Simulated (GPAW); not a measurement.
# How the Hubbard U moves the magnetism of VS2 monolayer, part 2 of 2

Aim: see how far moments and order energies of VS2 monolayer move with the Hubbard U, and what each rung costs.

GPAW 26.7.0; PBE with several values of U; plane waves with GPAW's PAW setups, scalar-relativistic.

So far, largest spin moment in the augmentation sphere (μB): step 4 (rung 2 (U = 1.5 eV on V d), start ferro +) 1.15; step 7 (rung 3 (U = 3 eV on V d), start antiferro q=(0,1/2,0) +-) 1.32; step 8 (rung 4 (U = 4.5 eV on V d), start ferro +) 1.25; step 9 (rung 4 (U = 4.5 eV on V d), start antiferro q=(0,1/2,0) +-) 1.65; step 10 (rung 5 (U = 6 eV on V d), start ferro +) 1.33.

## 11. Rung 5 (U = 6 eV on V d), start antiferro q=(0,1/2,0) +-

Level of this step: PBE with U = 6 eV on V d; plane waves with GPAW's PAW setups, scalar-relativistic (GPAW).

order2.py reads:

```python
import json
import numpy as np
from ase import Atoms
from ase.parallel import paropen, parprint
from gpaw import GPAW

atoms = Atoms(['V', 'V', 'S', 'S', 'S', 'S'],
    cell=[[3.269665, 0.0, 0.0],
         [-3.269666, 5.663226, 0.0],
         [0.0, 0.0, 17.840478]],
    scaled_positions=[[0.0, 0.0, 0.5],
         [0.0, 0.5, 0.5],
         [0.333333, 0.3333335, 0.420392],
         [0.333333, 0.8333335, 0.420392],
         [0.666667, 0.1666665, 0.579608],
         [0.666667, 0.6666665, 0.579608]],
    pbc=True,
    magmoms=[2.0, -2.0, 0.0, 0.0, 0.0, 0.0])
atoms.calc = GPAW(mode={'name': 'pw', 'ecut': 550},
    xc='PBE',
    kpts={'size': (8, 4, 1), 'gamma': True},
    occupations={'name': 'fermi-dirac', 'width': 0.01},
    convergence={'density': 1e-05, 'energy': 1e-05},
    maxiter=200,
    setups={'V': ':d,6.0'},
    symmetry={'tolerance': 1e-4},
    txt='order2.txt')
e = atoms.get_potential_energy(force_consistent=True)
res = {'free_energy': e, 'energy_sigma0': atoms.get_potential_energy(), 'fermi_energy': atoms.calc.get_fermi_level()}
res['moments'] = atoms.get_magnetic_moments().tolist()
res['total'] = atoms.get_magnetic_moment()
parprint('site moments (muB):', np.round(res['moments'], 3))
parprint(f"total moment: {res['total']:.3f} muB")
parprint(f'free energy: {e:.6f} eV')
atoms.calc.write('order2.gpw')
with paropen('results.json', 'w') as f:
    json.dump(res, f)
```

Launch:

```bash
$ OMP_NUM_THREADS=1 python3 order2.py > order2.log
```

The program printed:

```text
site moments (muB): [ 1.815 -1.815  0.038 -0.038 -0.038  0.038]
total moment: -0.000 muB
free energy: -29.236977 eV

--- order2.txt ---
Input parameters:
  mode=PW(ecut=550),
  convergence={'density': 1e-05, 'energy': 1e-05},
  kpts=MonkhorstPack(size=(8, 4, 1), gamma=True),
  maxiter=200,
  occupations=Occupations(name='fermi-dirac', width=0.01),
  setups={'V': ':d,6.0'},
  symmetry=Symmetry(tolerance=0.0001),
[...]
|         19 |        -4.067 |     1.000 |        -4.067 |     1.000 |
[...]
|         29 |         1.941 |     0.000 |         1.941 |     0.000 |
|         30 |         2.644 |     0.000 |         2.644 |     0.000 |
|         31 |         2.782 |     0.000 |         2.782 |     0.000 |
|        ... |               |           |               |           |
|         33 |         3.171 |     0.000 |         3.171 |     0.000 |

No gap
No difference between direct/indirect transitions


[key lines of the parts left out:]
Free energy:     -29.236977
Converged in 37 steps
dipole moment: (-7.855080, -13.605403, 0.000007)  # |e|*Ang
Fermi level: -2.861
```

Run time: 4.3 min. Hardware: 1 MPI rank of AMD EPYC 9R45, shared host; peak memory 0.55 GiB.

Numbers from this step:

```yaml
magnetization: 0 μB
final_state: antiferromagnetic
largest_moment: 1.815 μB
```

This start lies -208.6 meV a seeded atom from the first, a change of -188.3 meV since rung 4; its largest moment is 1.81 μB.

## 12. Rung 6 (U = 7.5 eV on V d), start ferro +

order1.py reads:

```python
import json
import numpy as np
from ase import Atoms
from ase.parallel import paropen, parprint
from gpaw import GPAW

atoms = Atoms(['V', 'S', 'S'],
    cell=[[3.269665, 0.0, 0.0],
         [-1.634833, 2.831613, 0.0],
         [0.0, 0.0, 17.840478]],
    scaled_positions=[[0.0, 0.0, 0.5],
         [0.333333, 0.666667, 0.420392],
         [0.666667, 0.333333, 0.579608]],
    pbc=True,
    magmoms=[2.0, 0.0, 0.0])
atoms.calc = GPAW(mode={'name': 'pw', 'ecut': 550},
    xc='PBE',
    kpts={'size': (8, 8, 1), 'gamma': True},
    occupations={'name': 'fermi-dirac', 'width': 0.01},
    convergence={'density': 1e-05, 'energy': 1e-05},
    maxiter=200,
    setups={'V': ':d,7.5'},
    symmetry={'tolerance': 1e-4},
    txt='order1.txt')
e = atoms.get_potential_energy(force_consistent=True)
res = {'free_energy': e, 'energy_sigma0': atoms.get_potential_energy(), 'fermi_energy': atoms.calc.get_fermi_level()}
res['moments'] = atoms.get_magnetic_moments().tolist()
res['total'] = atoms.get_magnetic_moment()
parprint('site moments (muB):', np.round(res['moments'], 3))
parprint(f"total moment: {res['total']:.3f} muB")
parprint(f'free energy: {e:.6f} eV')
atoms.calc.write('order1.gpw')
with paropen('results.json', 'w') as f:
    json.dump(res, f)
```

Launch:

```bash
$ OMP_NUM_THREADS=1 python3 order1.py > order1.log
```

The program printed:

```text
site moments (muB): [ 1.674 -0.231 -0.231]
total moment: 1.000 muB
free energy: -13.553824 eV

--- order1.txt ---
Input parameters:
  mode=PW(ecut=550),
  convergence={'density': 1e-05, 'energy': 1e-05},
  kpts=MonkhorstPack(size=(8, 8, 1), gamma=True),
  maxiter=200,
  occupations=Occupations(name='fermi-dirac', width=0.01),
  setups={'V': ':d,7.5'},
  symmetry=Symmetry(tolerance=0.0001),
  xc=XC(name='PBE')

[...]
|          7 |        -6.176 |     1.000 |        -3.872 |     1.000 |
[...]
|         16 |         0.873 |     0.000 |         2.875 |     0.000 |
|         17 |         3.302 |     0.000 |         3.557 |     0.000 |
|         18 |         3.663 |     0.000 |         3.619 |     0.000 |
|        ... |               |           |               |           |
|         20 |         4.809 |     0.000 |         4.783 |     0.000 |

No gap
No difference between direct/indirect transitions


[key lines of the parts left out:]
Free energy:     -13.553824
Converged in 25 steps
dipole moment: (-3.965598, -6.868619, 0.000002)  # |e|*Ang
Fermi level: -1.455
```

Elapsed: 31 s, on 1 MPI rank; peak memory 0.25 GiB.

This step gave:

```
magnetization  : 1.000 μB
final state    : ferromagnetic
largest moment : 1.674 μB
```

The largest moment moves by +0.34 μB from rung 5, at 1.1 times its CPU time.

## 13. Rung 6 (U = 7.5 eV on V d), start antiferro q=(0,1/2,0) +-

order2.py is the script of step 11 with these lines changed:

```diff
@@ -24,3 +24,3 @@
     maxiter=200,
-    setups={'V': ':d,6.0'},
+    setups={'V': ':d,7.5'},
     symmetry={'tolerance': 1e-4},
```

Launch:

```bash
$ OMP_NUM_THREADS=1 python3 order2.py > order2.log
```

The program printed:

```text
site moments (muB): [ 1.894 -1.894  0.031 -0.031 -0.031  0.031]
total moment: 0.000 muB
free energy: -27.935131 eV

--- order2.txt ---
Input parameters:
  mode=PW(ecut=550),
  convergence={'density': 1e-05, 'energy': 1e-05},
  kpts=MonkhorstPack(size=(8, 4, 1), gamma=True),
  maxiter=200,
  occupations=Occupations(name='fermi-dirac', width=0.01),
  setups={'V': ':d,7.5'},
  symmetry=Symmetry(tolerance=0.0001),
[...]
|         19 |        -4.085 |     1.000 |        -4.085 |     1.000 |
[...]
|         29 |         2.179 |     0.000 |         2.179 |     0.000 |
|         30 |         2.979 |     0.000 |         2.979 |     0.000 |
|         31 |         3.232 |     0.000 |         3.232 |     0.000 |
|        ... |               |           |               |           |
|         33 |         3.525 |     0.000 |         3.525 |     0.000 |

No gap
No difference between direct/indirect transitions


[key lines of the parts left out:]
Free energy:     -27.935131
Converged in 44 steps
dipole moment: (-7.850666, -13.597754, 0.000007)  # |e|*Ang
Fermi level: -3.002
```

Wall time 5.1 min (1 MPI rank); peak memory 0.55 GiB.

This step gave:

```yaml
magnetization: 0 μB
final_state: antiferromagnetic
largest_moment: 1.894 μB
```

This start lies -413.7 meV a seeded atom from the first, a change of -205.1 meV since rung 5; its largest moment is 1.89 μB.

## 14. An attempt with other settings

A slip in the input shows what the program catches and what it lets pass.

run.py reads:

```python
import json
import numpy as np
from ase import Atoms
from ase.parallel import paropen, parprint
from gpaw import GPAW

atoms = Atoms(['V', 'S', 'S'],
    cell=[[3.269665, 0.0, 0.0],
         [-1.634833, 2.831613, 0.0],
         [0.0, 0.0, 17.840478]],
    scaled_positions=[[0.0, 0.0, 0.5],
         [0.333333, 0.666667, 0.420392],
         [0.666667, 0.333333, 0.579608]],
    pbc=True,
    magmoms=[2.0, 0.0, 0.0])
atoms.calc = GPAW(mode={'name': 'pw', 'ecut': 550},
    xc='PBE',
    kpts={'size': (8, 8, 1), 'gamma': True},
    occupations={'name': 'fermi-dirac', 'width': 0.01},
    convergence={'density': 1e-05, 'energy': 1e-05},
    setups={0: ':g,5.0'},
    maxiter=60,
    symmetry={'tolerance': 1e-4},
    txt='run.txt')
e = atoms.get_potential_energy(force_consistent=True)
res = {'free_energy': e, 'energy_sigma0': atoms.get_potential_energy(), 'fermi_energy': atoms.calc.get_fermi_level()}
res['moments'] = atoms.get_magnetic_moments().tolist()
res['total'] = atoms.get_magnetic_moment()
parprint('site moments (muB):', np.round(res['moments'], 3))
parprint(f"total moment: {res['total']:.3f} muB")
parprint(f'free energy: {e:.6f} eV')
atoms.calc.write('run.gpw')
with paropen('results.json', 'w') as f:
    json.dump(res, f)
```

Launch:

```bash
$ OMP_NUM_THREADS=1 python3 run.py > run.log
```

The program printed:

```text
RuntimeError: Setup has 0 radial partial waves with angular momentum quantum number -1. Must be 1 or 2 for DFT+U.

--- run.txt ---
Input parameters:
  mode=PW(ecut=550),
  convergence={'density': 1e-05, 'energy': 1e-05},
  kpts=MonkhorstPack(size=(8, 8, 1), gamma=True),
  maxiter=60,
  occupations=Occupations(name='fermi-dirac', width=0.01),
  setups={0: ':g,5.0'},
  symmetry=Symmetry(tolerance=0.0001),
  xc=XC(name='PBE')
```

Elapsed: 1.7 s, on 1 MPI rank; peak memory 0.19 GiB.

The program refused the input before any cycle.

The program's message: “RuntimeError: Setup has 0 radial partial waves with angular momentum quantum number -1. Must be 1 or 2 for DFT+U.”

The fault put into the input: a U on a shell that the setup lacks.

A U can act only on a shell that has projectors in the setup.

## 15. Side by side

Ladder, by row:

```
rung          U  state from the first start  state from the second start  second less first (meV a seeded atom)  moment, first (μB)  moment, second (μB)  CPU time (s)
   2  V: d, 1.5               ferromagnetic            antiferromagnetic                                     43               1.147                1.045         157.9
   3  V: d, 3.0               ferromagnetic            antiferromagnetic                                  32.94               1.188                1.319         187.6
   4  V: d, 4.5               ferromagnetic            antiferromagnetic                                 -20.38               1.248                1.647         270.8
   5  V: d, 6.0               ferromagnetic            antiferromagnetic                                 -208.6                1.33                1.815         284.1
   6  V: d, 7.5               ferromagnetic            antiferromagnetic                                 -413.7               1.674                1.894         337.4
```

## 16. Summary of results

```
range of the moment in the table, second start : 1.05 to 1.89 μB
range of CPU time                              : 2.6 min to 5.6 min
range of the energy difference                 : -414 to 43.0 meV a seeded atom
```

**Reading.** Under a U these runs may have ended in unlike orbital states: their energies lie far apart for exchange between like ions, or the runs differ in kind. The occupations were not compared, so the differences can't be taken as exchange energies. Under a U a part-filled d shell can order its orbitals; no such lower state was searched for, and the cell's symmetry can forbid it.

[Logs and program files are shortened in this print: banners, set-up blocks, solver, clock and traceback lines can be left out without a mark of their own.]

[Logs are printed without paths, hosts, clocks, repeated set-up lines and the standing remarks that a program may print on its own settings, such as how far it seeks lower states.]

[Hosts, paths, dates, database ids (printed as entryN), source tags and the programs' standing remarks are cut or masked in the printed files.]

[Where a cell is said to come from a database of computed structures, the database is the Materials Project.]
